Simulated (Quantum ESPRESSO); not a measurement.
# Magnetic state of SrCu2As2 from several starts

Wanted: the moments of SrCu2As2 and the energy of each order that was tried.

Method: PBE; plane waves with GBRV 1.5 PBE potentials, no spin-orbit coupling, in Quantum ESPRESSO 7.5.

### 1. The starting structure

Symmetry: I4/mmm, No. 139, tetragonal system. The conventional cell has a = 4.186 Å, b = 4.186 Å, c = 10.822 Å, α = 90.00°, β = 90.00°, γ = 90.00°. Sr has 8 As at 3.28 Å and 8 Cu at 3.42 Å nearest. Nearest to Cu lie 4 As at 2.46 Å and 4 Cu at 2.96 Å and 4 Sr at 3.42 Å. As has 4 Cu at 2.46 Å and 1 As at 2.81 Å and 4 Sr at 3.28 Å nearest. Farther neighbours are not listed.

The cell comes from Materials Project 2023-11-01, a database of computed structures, and need not be the stable phase.

### 2. Run 1 (ferro ++)

The signs are those of the starting moments on the seeded atoms, the atoms that are given a moment.

File pw.in:

```
&CONTROL
  calculation = 'scf'
  prefix = 'pwscf'
  outdir = './tmp'
  pseudo_dir = './pseudo'
  disk_io = 'nowf'
/
&SYSTEM
  ibrav = 0
  celldm(1) = 8
  nat = 5
  ntyp = 3
  ecutwfc = 40
  ecutrho = 280
  nbnd = 39
  occupations = 'smearing'
  smearing = 'fd'
  degauss = 0.00367493
  nspin = 2
  starting_magnetization(1) = 0
  starting_magnetization(2) = 0.0263
  starting_magnetization(3) = 0
/
&ELECTRONS
  conv_thr = 1d-08
  electron_maxstep = 150
  mixing_beta = 0.3
/
ATOMIC_SPECIES
Sr     87.6200 sr_pbe_v1.uspp.F.UPF
Cu     63.5460 cu_pbe_v1.2.uspp.F.UPF
As     74.9216 as_pbe_v1.uspp.F.UPF
CELL_PARAMETERS alat
  -0.4943455160391    0.4943455160391    1.2781470177227
   0.4943455160391   -0.4943455160391    1.2781470177227
   0.4943455160391    0.4943455160391   -1.2781470177227
ATOMIC_POSITIONS crystal
Sr      0.0000000000    0.0000000000    0.0000000000
Cu      0.2500000000    0.7500000000    0.5000000000
Cu      0.7500000000    0.2500000000    0.5000000000
As      0.6297314300    0.6297314300    0.0000000000
As      0.3702685700    0.3702685700    0.0000000000
K_POINTS automatic
10 10 10 0 0 0
```

Started as:

```console
$ OMP_NUM_THREADS=1 mpirun -n 8 pw.x -nk 8 -in pw.in > pw.out
```

The program printed:

```text
Program PWSCF v.7.5 starts

     Message from routine setup:
     using ibrav=0 with symmetry is DISCOURAGED, use correct ibrav instead

     K-points division:     npool     =       8
     Subspace diagonalization in iterative solution of the eigenvalue problem:

     G-vector sticks info
     --------------------
     sticks:   dense  smooth     PW     G-vecs:    dense   smooth      PW
     Sum        2539    1459    513                50471    21921    4545

     Using Slab Decomposition

     bravais-lattice index     =            0
     lattice parameter (alat)  =       8.0000  a.u.
     unit-cell volume          =     639.6935 (a.u.)^3
     number of atoms/cell      =            5
     number of atomic types    =            3
     number of electrons       =        58.00
     number of Kohn-Sham states=           39
     kinetic-energy cutoff     =      40.0000  Ry
     charge density cutoff     =     280.0000  Ry
     scf convergence threshold =      1.0E-08
     mixing beta               =       0.3000
     number of iterations used =            8  plain     mixing
     Exchange-correlation= SLA  PW   PBE  PBE
                           (   1   4   3   4   0   0   0)

     celldm(1)=   8.000000  celldm(2)=   0.000000  celldm(3)=   0.000000
     celldm(4)=   0.000000  celldm(5)=   0.000000  celldm(6)=   0.000000

     crystal axes: (cart. coord. in units of alat)
               a(1) = (  -0.494346   0.494346   1.278147 )
               a(2) = (   0.494346  -0.494346   1.278147 )
               a(3) = (   0.494346   0.494346  -1.278147 )

     reciprocal axes: (cart. coord. in units 2 pi/alat)
               b(1) = (  0.000000  1.011438  0.391191 )
               b(2) = (  1.011438  0.000000  0.391191 )
               b(3) = (  1.011438  1.011438  0.000000 )

     PseudoPot. # 1 for Sr read from file:
     sr_pbe_v1.uspp.F.UPF
     Pseudo is Ultrasoft + core correction, Zval = 10.0
     Generated by new atomic code, or converted to UPF format
     Using radial grid of  883 points,  6 beta functions with:
                l(1) =   0
                l(2) =   0
                l(3) =   1
                l(4) =   1
                l(5) =   2
                l(6) =   2
     Q(r) pseudized with  6 coefficients,  rinner =    1.400   1.400   1.400
                                                       1.400   1.400

     PseudoPot. # 2 for Cu read from file:
     cu_pbe_v1.2.uspp.F.UPF
     Pseudo is Ultrasoft + core correction, Zval = 19.0
     Generated by new atomic code, or converted to UPF format
     Using radial grid of  867 points,  6 beta functions with:
                l(1) =   0
                l(2) =   0
                l(3) =   1
                l(4) =   1
                l(5) =   2
                l(6) =   2
     Q(r) pseudized with  8 coefficients,  rinner =    1.150   1.150   1.150
                                                       1.150   1.150

     PseudoPot. # 3 for As read from file:
     as_pbe_v1.uspp.F.UPF
     Pseudo is Ultrasoft + core correction, Zval =  5.0
     Generated by new atomic code, or converted to UPF format
     Using radial grid of  875 points,  6 beta functions with:
                l(1) =   0
                l(2) =   0
                l(3) =   1
                l(4) =   1
                l(5) =   2
                l(6) =   2
     Q(r) pseudized with  8 coefficients,  rinner =    1.300   1.300   1.300
                                                       1.300   1.300

     atomic species   valence    mass     pseudopotential
     Sr               10.00    87.62000     Sr( 1.00)
     Cu               19.00    63.54600     Cu( 1.00)
     As                5.00    74.92160     As( 1.00)

     Starting magnetic structure
     atomic species   magnetization
     Sr              0.000
     Cu              0.026
     As              0.000

     16 Sym. Ops., with inversion, found

   Cartesian axes

     site n.     atom                  positions (alat units)
         1        Sr     tau(   1) = (   0.0000000   0.0000000   0.0000000  )
         2        Cu     tau(   2) = (   0.4943455  -0.0000000   0.6390735  )
         3        Cu     tau(   3) = (  -0.0000000   0.4943455   0.6390735  )
         4        As     tau(   4) = (  -0.0000000  -0.0000000   1.6097787  )
         5        As     tau(   5) = (  -0.0000000  -0.0000000   0.9465153  )

     number of k points=   102  Fermi-Dirac smearing, width (Ry)=  0.0037

     Number of k-points >= 100: set verbosity='high' to print them.

     Dense  grid:    50471 G-vectors     FFT dimensions: (  64,  64,  64)

     Smooth grid:    21921 G-vectors     FFT dimensions: (  48,  48,  48)

     Generating pointlists ...
     new r_m :   0.3192 (alat units)  2.5535 (a.u.) for type    1
     new r_m :   0.2401 (alat units)  1.9211 (a.u.) for type    2
     new r_m :   0.2401 (alat units)  1.9211 (a.u.) for type    3

     Initial potential from superposition of free atoms

     starting charge      55.9658, renormalised to      58.0000

     negative rho (up, down):  3.304E-02 3.304E-02
     Starting wfcs are   47 randomized atomic wfcs

     Self-consistent Calculation

     iteration #  1     ecut=    40.00 Ry     beta= 0.30
     Davidson diagonalization with overlap
     ethr =  1.00E-02,  avg # of iterations =  3.4

     negative rho (up, down):  3.246E-02 3.247E-02

     total energy              =    -957.86404238 Ry
     estimated scf accuracy    <       2.28871661 Ry

     total magnetization       =     0.32 Bohr mag/cell
     absolute magnetization    =     0.41 Bohr mag/cell

     iteration #  2     ecut=    40.00 Ry     beta= 0.30
     Davidson diagonalization with overlap
     ethr =  3.95E-03,  avg # of iterations =  2.9

     negative rho (up, down):  3.232E-02 3.233E-02

     total energy              =    -958.36834980 Ry
     estimated scf accuracy    <       0.93992310 Ry

     total magnetization       =     0.04 Bohr mag/cell
     absolute magnetization    =     0.11 Bohr mag/cell

     iteration #  3     ecut=    40.00 Ry     beta= 0.30
     Davidson diagonalization with overlap
     ethr =  1.62E-03,  avg # of iterations =  1.4

     negative rho (up, down):  3.233E-02 3.233E-02

     total energy              =    -958.41980250 Ry
     estimated scf accuracy    <       0.08017481 Ry

     total magnetization       =     0.09 Bohr mag/cell
     absolute magnetization    =     0.15 Bohr mag/cell

     [... further iterations left out ...]

     iteration # 13     ecut=    40.00 Ry     beta= 0.30
     Davidson diagonalization with overlap
     ethr =  1.22E-10,  avg # of iterations =  8.3

     negative rho (up, down):  3.283E-02 3.283E-02

     total energy              =    -958.43951231 Ry
     estimated scf accuracy    <       0.00000015 Ry

     total magnetization       =    -0.00 Bohr mag/cell
     absolute magnetization    =     0.00 Bohr mag/cell

     iteration # 14     ecut=    40.00 Ry     beta= 0.30
     Davidson diagonalization with overlap
     ethr =  1.22E-10,  avg # of iterations =  1.5

     negative rho (up, down):  3.283E-02 3.283E-02

     total energy              =    -958.43951232 Ry
     estimated scf accuracy    <       0.00000005 Ry

     total magnetization       =     0.00 Bohr mag/cell
     absolute magnetization    =     0.00 Bohr mag/cell

     iteration # 15     ecut=    40.00 Ry     beta= 0.30
     Davidson diagonalization with overlap
     ethr =  8.63E-11,  avg # of iterations =  1.2

     negative rho (up, down):  3.283E-02 3.283E-02

     total energy              =    -958.43951232 Ry
     estimated scf accuracy    <       0.00000003 Ry

     total magnetization       =     0.00 Bohr mag/cell
     absolute magnetization    =     0.00 Bohr mag/cell

     iteration # 16     ecut=    40.00 Ry     beta= 0.30
     Davidson diagonalization with overlap
     ethr =  5.34E-11,  avg # of iterations =  2.8

     negative rho (up, down):  3.283E-02 3.283E-02

     Magnetic moment per site  (integrated on atomic sphere of radius R)
     atom   1 (R=0.319)  charge=  8.2830  magn= -0.0000
     atom   2 (R=0.240)  charge= 17.6015  magn=  0.0000
     atom   3 (R=0.240)  charge= 17.6015  magn=  0.0000
     atom   4 (R=0.240)  charge=  2.7278  magn=  0.0000
     atom   5 (R=0.240)  charge=  2.7278  magn=  0.0000

     End of self-consistent calculation

     Number of k-points >= 100: set verbosity='high' to print the bands.

     the Fermi energy is    10.8172 ev

!    total energy              =    -958.43951233 Ry
     estimated scf accuracy    <          2.0E-09 Ry
     smearing contrib. (-TS)   =      -0.00129162 Ry
     internal energy E=F+TS    =    -958.43822071 Ry

     The total energy is F=E-TS. E is the sum of the following terms:
     one-electron contribution =    -818.95679663 Ry
     hartree contribution      =     434.69863661 Ry
     xc contribution           =    -159.21370689 Ry
     ewald contribution        =    -414.96635381 Ry

     total magnetization       =     0.00 Bohr mag/cell
     absolute magnetization    =     0.00 Bohr mag/cell

     convergence has been achieved in  16 iterations

=------------------------------------------------------------------------------=
   JOB DONE.
=------------------------------------------------------------------------------=
```

Elapsed: 93 s, on 8 MPI ranks of Intel Xeon 6975P-C (Granite Rapids), shared host; peak memory 1.4 GiB.

The spin moment in the atom's sphere vanishes on all atoms.

This step gave:

```yaml
smearing_term_ts: 0.01757 eV
magnetization: 0 μB
absolute_magnetization: 0 μB
final_state: non-magnetic
```

Valence density in the ac plane of the conventional cell at fractional y = 0.000, with atoms of Sr and Cu and As within 0.2 Å of it. It is the smooth field of the valence electrons, not physical close to the nuclei.

Ten steps, logarithmic in the rise over the least value, from '0' (-1 e/Å³) to '9' (54 e/Å³), each cell a mean:
```
34322111112343
33221111112223
22211111111122
11112222221111
11122355422211
22222599742222
22222478632222
22222233322222
32222222222222
22222211122222
22222111112222
22221111111222
22221111112222
22222111122222
32222221222222
32222222222222
22222355422222
22222599742222
11222478632221
11122233322111
11111222221111
22211111111222
43321111112234
03322111112342
```
Columns run along a (4.2 Å), rows up along c (10.8 Å), edges of the conventional cell, whose origin can differ from the input's. Atoms in or near the plane, at fractional coordinates: Sr at (0.00, 0.00), Cu at (0.50, 0.25), Cu at (0.50, 0.75), As at (0.00, 0.63), As at (0.00, 0.37).

### 3. Start 2: antiferro +−

Edit pw.in of step 2 so:

```diff
@@ -11,3 +11,3 @@
   nat = 5
-  ntyp = 3
+  ntyp = 4
   ecutwfc = 40
@@ -21,3 +21,4 @@
   starting_magnetization(2) = 0.0263
-  starting_magnetization(3) = 0
+  starting_magnetization(3) = -0.0263
+  starting_magnetization(4) = 0
 /
@@ -30,3 +31,4 @@
 Sr     87.6200 sr_pbe_v1.uspp.F.UPF
-Cu     63.5460 cu_pbe_v1.2.uspp.F.UPF
+Cu1    63.5460 cu_pbe_v1.2.uspp.F.UPF
+Cu2    63.5460 cu_pbe_v1.2.uspp.F.UPF
 As     74.9216 as_pbe_v1.uspp.F.UPF
@@ -38,4 +40,4 @@
 Sr      0.0000000000    0.0000000000    0.0000000000
-Cu      0.2500000000    0.7500000000    0.5000000000
-Cu      0.7500000000    0.2500000000    0.5000000000
+Cu1     0.2500000000    0.7500000000    0.5000000000
+Cu2     0.7500000000    0.2500000000    0.5000000000
 As      0.6297314300    0.6297314300    0.0000000000
```

The program printed:

```text
[banner, memory and clock lines left out]
Program PWSCF v.7.5 starts

     Message from routine setup:
     using ibrav=0 with symmetry is DISCOURAGED, use correct ibrav instead

     bravais-lattice index     =            0
     lattice parameter (alat)  =       8.0000  a.u.
     unit-cell volume          =     639.6935 (a.u.)^3
     number of atoms/cell      =            5
     number of atomic types    =            4
     number of electrons       =        58.00
     number of Kohn-Sham states=           39
     kinetic-energy cutoff     =      40.0000  Ry
     charge density cutoff     =     280.0000  Ry
     scf convergence threshold =      1.0E-08
     mixing beta               =       0.3000
     number of iterations used =            8  plain     mixing
     Exchange-correlation= SLA  PW   PBE  PBE
                           (   1   4   3   4   0   0   0)

     celldm(1)=   8.000000  celldm(2)=   0.000000  celldm(3)=   0.000000
     celldm(4)=   0.000000  celldm(5)=   0.000000  celldm(6)=   0.000000

     crystal axes: (cart. coord. in units of alat)
               a(1) = (  -0.494346   0.494346   1.278147 )
               a(2) = (   0.494346  -0.494346   1.278147 )
               a(3) = (   0.494346   0.494346  -1.278147 )

     reciprocal axes: (cart. coord. in units 2 pi/alat)
               b(1) = (  0.000000  1.011438  0.391191 )
               b(2) = (  1.011438  0.000000  0.391191 )
               b(3) = (  1.011438  1.011438  0.000000 )

     PseudoPot. # 1 for Sr read from file:
     sr_pbe_v1.uspp.F.UPF
     Pseudo is Ultrasoft + core correction, Zval = 10.0

     PseudoPot. # 2 for Cu read from file:
     cu_pbe_v1.2.uspp.F.UPF
     Pseudo is Ultrasoft + core correction, Zval = 19.0

     PseudoPot. # 3 for Cu read from file:
     cu_pbe_v1.2.uspp.F.UPF
     Pseudo is Ultrasoft + core correction, Zval = 19.0

     PseudoPot. # 4 for As read from file:
     as_pbe_v1.uspp.F.UPF
     Pseudo is Ultrasoft + core correction, Zval =  5.0

     atomic species   valence    mass     pseudopotential
     Sr               10.00    87.62000     Sr( 1.00)
     Cu1              19.00    63.54600     Cu( 1.00)
     Cu2              19.00    63.54600     Cu( 1.00)
     As                5.00    74.92160     As( 1.00)

     Starting magnetic structure
     atomic species   magnetization
     Sr              0.000
     Cu1             0.026
     Cu2            -0.026
     As              0.000

      8 Sym. Ops. (no inversion) found

   Cartesian axes

     site n.     atom                  positions (alat units)
         1        Sr     tau(   1) = (   0.0000000   0.0000000   0.0000000  )
         2        Cu1    tau(   2) = (   0.4943455  -0.0000000   0.6390735  )
         3        Cu2    tau(   3) = (  -0.0000000   0.4943455   0.6390735  )
         4        As     tau(   4) = (  -0.0000000  -0.0000000   1.6097787  )
         5        As     tau(   5) = (  -0.0000000  -0.0000000   0.9465153  )

     number of k points=   102  Fermi-Dirac smearing, width (Ry)=  0.0037

     Number of k-points >= 100: set verbosity='high' to print them.

     Dense  grid:    50471 G-vectors     FFT dimensions: (  64,  64,  64)

     Smooth grid:    21921 G-vectors     FFT dimensions: (  48,  48,  48)

     Generating pointlists ...
     new r_m :   0.3192 (alat units)  2.5535 (a.u.) for type    1
     new r_m :   0.2401 (alat units)  1.9211 (a.u.) for type    2
     new r_m :   0.2401 (alat units)  1.9211 (a.u.) for type    3
     new r_m :   0.2401 (alat units)  1.9211 (a.u.) for type    4

     Initial potential from superposition of free atoms

     starting charge      55.9658, renormalised to      58.0000

     negative rho (up, down):  3.304E-02 3.304E-02
     Starting wfcs are   47 randomized atomic wfcs

     Self-consistent Calculation

     iteration #  1     ecut=    40.00 Ry     beta= 0.30
     Davidson diagonalization with overlap
     ethr =  1.00E-02,  avg # of iterations =  3.4

     negative rho (up, down):  3.247E-02 3.246E-02

     total energy              =    -957.88307187 Ry
     estimated scf accuracy    <       2.24308242 Ry

     total magnetization       =    -0.00 Bohr mag/cell
     absolute magnetization    =     0.34 Bohr mag/cell

     iteration #  2     ecut=    40.00 Ry     beta= 0.30
     Davidson diagonalization with overlap
     ethr =  3.87E-03,  avg # of iterations =  2.5

     negative rho (up, down):  3.233E-02 3.232E-02

     total energy              =    -958.37392835 Ry
     estimated scf accuracy    <       0.88491953 Ry

     total magnetization       =    -0.00 Bohr mag/cell
     absolute magnetization    =     0.11 Bohr mag/cell

     [... further iterations left out ...]

     iteration # 14     ecut=    40.00 Ry     beta= 0.30
     Davidson diagonalization with overlap
     ethr =  4.23E-11,  avg # of iterations =  9.0

     negative rho (up, down):  3.283E-02 3.283E-02

     total energy              =    -958.43951228 Ry
     estimated scf accuracy    <       0.00000036 Ry

     total magnetization       =     0.00 Bohr mag/cell
     absolute magnetization    =     0.00 Bohr mag/cell

     iteration # 15     ecut=    40.00 Ry     beta= 0.30
     Davidson diagonalization with overlap
     ethr =  4.23E-11,  avg # of iterations =  3.9

     negative rho (up, down):  3.283E-02 3.283E-02

     Magnetic moment per site  (integrated on atomic sphere of radius R)
     atom   1 (R=0.319)  charge=  8.2830  magn= -0.0000
     atom   2 (R=0.240)  charge= 17.6015  magn= -0.0000
     atom   3 (R=0.240)  charge= 17.6015  magn=  0.0000
     atom   4 (R=0.240)  charge=  2.7278  magn=  0.0000
     atom   5 (R=0.240)  charge=  2.7278  magn=  0.0000

     End of self-consistent calculation

     Number of k-points >= 100: set verbosity='high' to print the bands.

     the Fermi energy is    10.8172 ev

!    total energy              =    -958.43951232 Ry
     estimated scf accuracy    <          8.4E-09 Ry
     smearing contrib. (-TS)   =      -0.00129162 Ry
     internal energy E=F+TS    =    -958.43822071 Ry

     The total energy is F=E-TS. E is the sum of the following terms:
     one-electron contribution =    -818.95287046 Ry
     hartree contribution      =     434.69432160 Ry
     xc contribution           =    -159.21331804 Ry
     ewald contribution        =    -414.96635381 Ry

     total magnetization       =     0.00 Bohr mag/cell
     absolute magnetization    =     0.00 Bohr mag/cell

     convergence has been achieved in  15 iterations
```

The job ended after 97 s (8 MPI ranks; peak memory 1.4 GiB).

The spin moment in the atom's sphere vanishes on all atoms.

This step gave:

```yaml
smearing_term_ts: 0.01757 eV
magnetization: 0 μB
absolute_magnetization: 0 μB
final_state: non-magnetic
```

Valence density in the ac plane of the conventional cell at fractional y = 0.000, with atoms of Sr and Cu and As within 0.2 Å of it. It is the smooth field of the valence electrons, not physical close to the nuclei.

Ten steps, logarithmic in the rise over the least value, from '0' (-1 e/Å³) to '9' (54 e/Å³), each cell a mean:
```
34322111112343
33221111112223
22211111111122
11112222221111
11122355422211
22222599742222
22222478632222
22222233322222
32222222222222
22222211122222
22222111112222
22221111111222
22221111112222
22222111122222
32222221222222
32222222222222
22222355422222
22222599742222
11222478632221
11122233322111
11111222221111
22211111111222
43321111112234
03322111112342
```
Columns run along a (4.2 Å), rows up along c (10.8 Å), edges of the conventional cell, whose origin can differ from the input's. Atoms in or near the plane, at fractional coordinates: Sr at (0.00, 0.00), Cu at (0.50, 0.25), Cu at (0.50, 0.75), As at (0.00, 0.63), As at (0.00, 0.37).

[end of part 1 of 2]

[Logs and program files are shortened in this print: banners, set-up blocks, solver, clock and traceback lines can be left out without a mark of their own.]

[Logs are printed without paths, hosts, clocks, repeated set-up lines and the standing remarks that a program may print on its own settings, such as how far it seeks lower states.]

[Hosts, paths, dates, database ids (printed as entryN), source tags and the programs' standing remarks are cut or masked in the printed files.]

[Where a cell is said to come from a database of computed structures, the database is the Materials Project.]
